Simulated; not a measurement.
**AlGa3N4 (Pm): relaxation for a chemical potential**

Aim: the relaxed structure and energy per atom of AlGa3N4 (Pm), a reference for formation energies.

Method: plane-wave PAW DFT, r2SCAN; relaxation of a reference phase for chemical potentials; PAW set soft_1.

### Step 1. The structure

It takes space group Pm (No. 6, monoclinic). The conventional cell has a = 5.146 Å, b = 3.167 Å, c = 5.484 Å, α = 90.00°, β = 90.04°, γ = 90.00°. Nearest to Al lie 4 N at 1.89 to 1.90 Å. Nearest to Ga lie 4 N at 1.94 to 1.96 Å. Ga has 4 N at 1.94 to 1.97 Å nearest. Ga has 4 N at 1.95 to 1.96 Å nearest. N has 1 Al at 1.89 Å and 3 Ga at 1.95 to 1.96 Å nearest. Nearest to N lie 2 Al at 1.90 Å and 2 Ga at 1.96 to 1.97 Å. Farther neighbours and most contacts between anions are not listed.

Structure file:

```xyz
8
Lattice="5.1456 0.0000 0.0000 0.0000 3.1671 0.0000 -0.0037 0.0000 5.4837" Properties=species:S:1:pos:R:3 pbc="T T T"
Al    0.0001    1.5835    3.6593
Ga    2.5671    1.5835    1.8378
Ga    2.5653    0.0000    4.5587
Ga    5.1445    0.0000    0.9116
N     0.6123    1.5835    1.8716
N     0.5981    0.0000    4.5255
N     3.1909    0.0000    0.9111
N     3.2526    1.5835    3.6591
```

### Step 2. Reference phase

Cell and atoms are relaxed together, until forces and stress fall under their thresholds.

r2scan/input.yaml reads:

```yaml
crystal:
  lattice:
    - [5.1455898, 0.0, 0.0]
    - [0.0, 3.1670776, 0.0]
    - [-0.0037175, 0.0, 5.4836534]
  atoms:
    - { symbol: Al, position: [0.00050108, 0.5, 0.6673044] }
    - { symbol: Ga, position: [0.49913931, 0.5, 0.33514653] }
    - { symbol: Ga, position: [0.49913488, 0.0, 0.83132616] }
    - { symbol: Ga, position: [0.99990822, 0.0, 0.16624089] }
    - { symbol: "N", position: [0.11923844, 0.5, 0.34129715] }
    - { symbol: "N", position: [0.11682905, 0.0, 0.82526452] }
    - { symbol: "N", position: [0.62024701, 0.0, 0.16615093] }
    - { symbol: "N", position: [0.63260202, 0.5, 0.66727042] }
basis:
  ecutwfc: 500
  xc_grid: 2
hamiltonian:
  xc: r2scan
  pseudopotentials: { kind: paw, paw: { folder: soft_1 } }
kpoints:
  mp_grid: { grid: [5, 8, 5] }
scf:
  occupations: { method: fermi_dirac, width: 0.01 }
  max_iter: 150
output:
  forces: true
  stress: true
relax:
  f_tol: 0.01
  max_steps: 60
  cell: {}
checkpoint:
  write: "../r2scan.run"
  compress: false
  write_wavefunctions: false
  write_every: 100000
```

The run is started by

```
dft run input.yaml --threads 4 --pin off --max-ram 6594MiB --backend cpu --events-out ev --progress --plain --runs-dir out
```

Numbers of over 12 decimals in the logs are rounded to 6 here.

The program printed:

```text
[... repeated set-up lines and file paths are left out, and long positions are rounded to six places ...]
Engine: dft, aarch64-unknown-linux-gnu
Pseudopotentials: kind: paw
Pseudopotential: Al, paw, valence charge 3, recommended cutoff 500 eV (meta_gga), soft_1/Al.paw
Pseudopotential: Ga, paw, valence charge 13, recommended cutoff 500 eV (meta_gga), soft_1/Ga.paw
Pseudopotential: N, paw, valence charge 5, recommended cutoff 500 eV (meta_gga), soft_1/N.paw
Functional definition: r2SCAN
  parameter k0 = 0.174
  parameter k1 = 0.065
  parameter a1 = 4.9479
  exchange = r2scan_x(k0 = k0, k1 = k1, a1 = a1)
  correlation = r2scan_c
Crystal: 8 atoms, lattice volume = 89.364 Å³
Basis set: ecut = 500 eV, 2243 PW (Γ), exchange–correlation on 80×48×80 points (8 copies of the dense FFT grid, shifted against one another)
Bands: 39, of which v1, the nominal top of the filled ones, is band 31 counted from 1 (30 counted from 0)
Symmetry: 2 space group operations
Space group: Pm (ITA 6), of the structure as read, at distance tolerance 4.5e-5 Å
k-points: 65 of 200 (time reversal used)
Non-local potential: Al, projectors of the file, l = 0: 2, l = 1: 2, l = 2: 1
Non-local potential: Ga, projectors of the file, l = 0: 2, l = 1: 2, l = 2: 3, l = 3: 1
Non-local potential: N, projectors of the file, l = 0: 2, l = 1: 2, l = 2: 1
PAW form: soft (Blöchl's): semilocal exchange-correlation on the pseudo side does not see the compensation charge
PAW frozen core: Al, regenerated for the run's functional (the file was generated under x = pbe(κ = 0.804, μ = 0.219515), c = pbe(β = 0.066725))
PAW frozen core: Ga, regenerated for the run's functional (the file was generated under x = pbe(κ = 0.804, μ = 0.219515), c = pbe(β = 0.066725))
PAW frozen core: N, regenerated for the run's functional (the file was generated under x = pbe(κ = 0.804, μ = 0.219515), c = pbe(β = 0.066725))
PAW one-centre angular grid: Al, 302 points (default); XC on 160 Gauss nodes
PAW one-centre angular grid: Ga, 590 points (default); XC on 160 Gauss nodes
PAW one-centre angular grid: N, 302 points (default); XC on 160 Gauss nodes
Initial density: superposition of atomic densities (chi_scale 0.1, normalization cell, long waves kept (reshape's long-wave potential 0.10 eV rms))
Initial wavefunctions: pseudopotential atomic-orbital guess
Functional: x = r2scan, c = r2scan; τ floored in thin density (d = 2e-4 eV/Å³)
SCF iter   1: F=—  HF=-13459.993632 eV  |F-HF|=—  |Δ(HF+E_count)|=         —  Δρ=1.22e-1  dr2=1.16e1  dr2_τ=1.33e0  ethr=3.10e-3  ⟨swp⟩=6.1  Hψ=9638  notcnv=0
preconditioner: auto → Resta (q_TF=auto, 2.567 Å⁻¹)  ε∞=4.0  [insulator: Δε(μ)=3.466 eV  Ē_g=17.741 eV  σ=0.010 eV  W_gap=1.00  n_scr=22 (ndim 8)  ℏωp=30.9 eV  f_vac=0.000  D(μ)=0.00/eV (n_scr^D=0)  ε∞_Penn≈4.0]
SCF iter   2: F=—  HF=-13457.449145 eV  |F-HF|=—  |Δ(HF+E_count)|=    2.54e0  Δρ=5.21e-2  dr2=1.43e0  dr2_τ=1.87e-1  ethr=3.10e-3  ⟨swp⟩=3.0  Hψ=5671  notcnv=0  defer=198
SCF iter   3: F=—  HF=-13457.631618 eV  |F-HF|=—  |Δ(HF+E_count)|=   1.82e-1  Δρ=1.94e-2  dr2=2.55e-1  dr2_τ=1.63e-2  ethr=2.31e-3  ⟨swp⟩=2.0  Hψ=2659  notcnv=0  defer=133
automatic band count: iteration 3 solves 38 bands in place of 39: the levels show a gap, and the empty bands left out lie too high to hold charge; the band table lists the bands solved (type scf.n_extra_bands for more)
SCF iter   4: F=—  HF=-13457.623231 eV  |F-HF|=—  |Δ(HF+E_count)|=   8.39e-3  Δρ=3.58e-3  dr2=7.02e-3  dr2_τ=5.26e-4  ethr=4.11e-4  ⟨swp⟩=2.8  Hψ=4406  notcnv=0  defer=133
SCF iter   5: F=—  HF=-13457.628552 eV  |F-HF|=—  |Δ(HF+E_count)|=   5.32e-3  Δρ=2.05e-3  dr2=2.56e-3  dr2_τ=1.24e-4  ethr=1.13e-5  ⟨swp⟩=2.8  Hψ=4775  notcnv=0  defer=133
SCF iter   6: F=—  HF=-13457.626326 eV  |F-HF|=—  |Δ(HF+E_count)|=   2.23e-3  Δρ=4.15e-4  dr2=1.85e-4  dr2_τ=8.72e-6  ethr=4.13e-6  ⟨swp⟩=2.0  Hψ=4648  notcnv=0  defer=133
SCF iter   7: F=—  HF=-13457.626337 eV  |F-HF|=—  |Δ(HF+E_count)|=   1.16e-5  Δρ=1.34e-4  dr2=1.59e-5  dr2_τ=1.27e-6  ethr=2.99e-7  ⟨swp⟩=2.0  Hψ=4316  notcnv=0  defer=133
SCF iter   8: F=—  HF=-13457.626341 eV  |F-HF|=—  |Δ(HF+E_count)|=   3.79e-6  Δρ=6.04e-5  dr2=3.22e-6  dr2_τ=3.53e-7  ethr=2.56e-8  ⟨swp⟩=2.0  Hψ=4309  notcnv=0  defer=133
SCF iter   9: F=—  HF=-13457.626340 eV  |F-HF|=—  |Δ(HF+E_count)|=   6.09e-7  Δρ=1.41e-5  dr2=1.83e-7  dr2_τ=1.85e-8  ethr=5.19e-9  ⟨swp⟩=2.0  Hψ=4349  notcnv=0  defer=133
SCF iter  10: F=-13457.626340 eV  HF=-13457.626340 eV  |F-HF|=8.45e-9  |Δ(HF+E_count)|=   1.79e-8  Δρ=5.28e-6  dr2=2.08e-8  dr2_τ=6.62e-10  ethr=1.61e-10  ⟨swp⟩=4.0  Hψ=8613  notcnv=0
SCF 1 converged in 10 iterations: F = -13457.626340 eV  dr2 = 2.08e-8
  greatest PAW one-centre occupation: 0.994 electrons in one spin orbital (limit 2), on the Ga atom at site 3 (counted from 0), in its partial waves of l = 2
relax step   1: F+E_penalty+E_count = -13457.62634049 eV  Δ(F+E_penalty+E_count) = +0.000e0 eV  max|allowed force component| = 1.006e-1 eV/Å  Δτ_max = 0.0000 Å  P = -0.717 GPa  Ω = 89.364 Å³  (10 SCF iters, dr2 threshold 1.00e-7 eV, accepted)
[... the SCF cycles and remarks between the steps are left out from here to the last step ...]
relax step   2: F+E_penalty+E_count = -13457.62757881 eV  Δ(F+E_penalty+E_count) = -1.238e-3 eV  max|allowed force component| = 4.522e-2 eV/Å  Δτ_max = 0.0027 Å  P = -0.270 GPa  Ω = 89.164 Å³  energy of the carried Pulay correction = +1.139e-4 eV  (4 SCF iters, dr2 threshold 8.00e-7 eV, accepted)
relax step   3: F+E_penalty+E_count = -13457.62786291 eV  Δ(F+E_penalty+E_count) = -2.841e-4 eV  max|allowed force component| = 5.787e-3 eV/Å  Δτ_max = 0.0018 Å  P = +0.014 GPa  Ω = 89.037 Å³  energy of the carried Pulay correction = +1.860e-4 eV  (5 SCF iters, dr2 threshold 2.09e-7 eV, accepted)
Initial wavefunctions: pseudopotential atomic-orbital guess (no wavefunctions were taken with the density)
iter 1 solved again at ethr=4.49e-8 eV; its pass at ethr=3.10e-3 eV (dr2=2.78e-5 eV) is discarded
SCF iter   1: F=—  HF=-13457.627668 eV  |F-HF|=—  |Δ(HF+E_count)|=         —  Δρ=1.08e-5  dr2=4.33e-8  dr2_τ=2.12e-8  ethr=4.49e-8  ⟨swp⟩=3.0  Hψ=17676  notcnv=0
SCF iter   2: F=—  HF=-13457.627667 eV  |F-HF|=—  |Δ(HF+E_count)|=   6.12e-7  Δρ=8.39e-6  dr2=2.64e-8  dr2_τ=1.47e-9  ethr=6.99e-11  ⟨swp⟩=2.0  Hψ=4263  notcnv=0
SCF iter   3: F=—  HF=-13457.627667 eV  |F-HF|=—  |Δ(HF+E_count)|=   1.08e-8  Δρ=2.27e-6  dr2=2.94e-9  dr2_τ=2.74e-10  ethr=4.25e-11  ⟨swp⟩=2.2  Hψ=4096  notcnv=0
SCF iter   4: F=—  HF=-13457.627667 eV  |F-HF|=—  |Δ(HF+E_count)|=  4.73e-10  Δρ=5.44e-7  dr2=2.56e-10  dr2_τ=3.56e-11  ethr=4.75e-12  ⟨swp⟩=2.0  Hψ=4504  notcnv=0
SCF iter   5: F=-13457.627667 eV  HF=-13457.627667 eV  |F-HF|=2.18e-11  |Δ(HF+E_count)|=  1.42e-10  Δρ=2.24e-7  dr2=4.78e-11  dr2_τ=1.91e-12  ethr=1.00e-12  ⟨swp⟩=4.0  Hψ=8426  notcnv=0
SCF 4 converged in 5 iterations: F = -13457.627667 eV  dr2 = 4.78e-11
relax step   4: F+E_penalty+E_count = -13457.62766711 eV  Δ(F+E_penalty+E_count) = +1.958e-4 eV  max|allowed force component| = 5.775e-3 eV/Å  Δτ_max = 0.0000 Å  P = +0.014 GPa  Ω = 89.037 Å³  stress off target by 2.55e-2 GPa  SCF on the basis re-selected at this cell (its energy is not comparable with the rows above)  (5 SCF iters)
basis re-selected at this cell: Δ(F+E_penalty+E_count) = +1.958e-4 eV, ΔP = -0.000 GPa vs the last step (what re-selecting the basis moved, of the pressure what is left beyond the Pulay correction that the steps carried, after the strain that the cell walked [...]
SCF converged after 5 iterations
Free energy (F): -13457.627667 eV
Harris-Foulkes:  -13457.627667 eV  (|F-HF|=2.18e-11)
Internal energy: -13457.627667 eV  (E = F + TS)
E sigma→0 (E₀):  -13457.627667 eV
Fermi energy:    10.331657 eV
--- Per-component energies (eV) ---
  E_band       = -45.417076
  E_kinetic    = 879.512335
  E_local      = -4993.265230  (includes V_loc(G=0)·N_el)
  E_nonlocal   = -115.280844
  E_hartree    = 3037.275076
  E_xc         = -443.886585
  E_vxc        = -537.977688  (∫ρ·V_xc dr)
  E_paw        = -7029.888241  (= ΣΔE_a)
  E_vpaw       = -1382.128090  (= ΣTr[D̂ρ^β])
  E_aug_tail   = 0.000075  (compensation charges beyond the density's cutoff)
  E_vtau       = 29.172514  (kinetic-family band-sum trace: ∫τ·v_τ [+ j·A + Jᵃ·Aᵃ] dr)
  E_ewald      = -4789.956691
  E_core_change = -2.137563  (= ΣΔE_core)
  E_smearing   = -0.000000  (= −TS)
  E_closure    = -0.000000  (closes the sum)
  Σ components = -13457.627667   (vs F -13457.627667, Δ=0.00e0)
--- Forces (eV/Å), atoms counted from 1 ---
  atom   1  Al     0.00614745     0.00000000     0.00235647
  atom   2  Ga     0.00183393    -0.00000000     0.00114412
  atom   3  Ga     0.00187529    -0.00000000    -0.00107709
  atom   4  Ga    -0.00141754    -0.00000000    -0.00174197
  atom   5  N      0.00010374    -0.00000000    -0.00135010
  atom   6  N     -0.00086994    -0.00000000    -0.00053687
  atom   7  N      0.00031865    -0.00000000    -0.00047833
  atom   8  N     -0.00501138    -0.00000000    -0.00116015
  max |Σ_I F_I| component: 2.98e-3 eV/Å
--- Stress (GPa, compression-positive) ---
        0.024059       0.000000      -0.004529
        0.000000       0.007876       0.000000
       -0.004643       0.000000       0.010930
  P = ⅓ Tr σ = 0.0143 GPa (0.143 kbar)
--- Relaxed structure (3 steps of the walk, 3 accepted, 1 SCFs on fresh bases) ---
  F+E_penalty+E_count = -13457.62766711 eV   max|allowed force component| = 5.775e-3 eV/Å   (the final SCF, on the basis selected at the relaxed cell)
  cell:  # Å, volume = 89.0369 Å³
    - [5.138971, 0, 0.000156875]
    - [0, 3.163428, -8.6415234846193485e-19]
    - [-0.00354554, -1.4962663577897305e-18, 5.476915]
  atoms:
    - { symbol: Al, position: [0.000535, 0.5, 0.667273] }
    - { symbol: Ga, position: [0.499155, 0.5, 0.335061] }
    - { symbol: Ga, position: [0.499235, 0, 0.831461] }
    - { symbol: Ga, position: [0.999871, 0, 0.166217] }
    - { symbol: N, position: [0.119417, 0.5, 0.340615] }
    - { symbol: N, position: [0.117329, 2.4535798305133795e-19, 0.825903] }
    - { symbol: N, position: [0.620239, 0, 0.166194] }
    - { symbol: N, position: [0.631819, 0.5, 0.667277] }
```

It took 41 s on 4 threads of Arm Neoverse V1, shared host; peak memory 0.56 GiB.

The steps of the relaxation:

| step | energy less that of the first step (eV) | largest force component (eV/Å) | pressure (GPa) | volume (Å³) |
| --- | --- | --- | --- | --- |
| 1 | 0.0000 | 0.1006 | -0.72 | 89.36 |
| 2 | -0.0012 | 0.0452 | -0.27 | 89.16 |
| 3 | -0.0015 | 0.0058 | 0.01 | 89.04 |
| 4* | -0.0013 | 0.0058 | 0.01 | 89.04 |

Relaxation steps marked * repeat the geometry before them on a plane-wave basis chosen anew for their cell, so energy and pressure can jump there.

The run keeps the 2 symmetry operations that it works with, so distortions that break them were not tested.

| cell as run | before | after | change |
| --- | --- | --- | --- |
| a (Å) | 5.146 | 5.139 | -0.1 % |
| b (Å) | 3.167 | 3.163 | -0.1 % |
| c (Å) | 5.484 | 5.477 | -0.1 % |
| volume (Å³/atom) | 11.17 | 11.13 | -0.4 % |

Final coordinates:

```xyz
8
Lattice="5.1390 0.0000 0.0002 0.0000 3.1634 0.0000 -0.0035 0.0000 5.4769" Properties=species:S:1:pos:R:3 pbc="T T T"
Al    0.0004    1.5817    3.6546
Ga    2.5640    1.5817    1.8352
Ga    2.5626    0.0000    4.5539
Ga    5.1377    0.0000    0.9105
N     0.6125    1.5817    1.8655
N     0.6000    0.0000    4.5234
N     3.1868    0.0000    0.9103
N     3.2445    1.5817    3.6547
```

This step gave:

| Quantity | Value |
| --- | --- |
| energy per atom on the program's zero | -1682.2035 eV |

The cell shrank by 0.4 % in volume.

### Step 3. Summary of results

```json
{
 "formation energy from Al (fcc), Ga (alpha-Ga (Cmce)) and N (N2 molecule)": "-0.893 eV/atom",
 "volume per atom, start and end": "11.17 and 11.13 Å³",
 "cell vectors at the end, lengths": "5.139, 3.163, 5.477 Å"
}
```

**Reading.** The cell shrank by 0.4 % in volume. The energy per atom is on the program's own zero and has a meaning only in differences between runs alike.

[Logs are printed without paths, hosts, clocks, repeated set-up lines and the standing remarks that a program may print on its own settings, such as how far it seeks lower states.]

[Elemental Th, Pa, Ac and Ra were run at their measured lattice, without relaxation.]

[Hosts, paths, dates, database ids (printed as entryN), source tags and the programs' standing remarks are cut or masked in the printed files.]
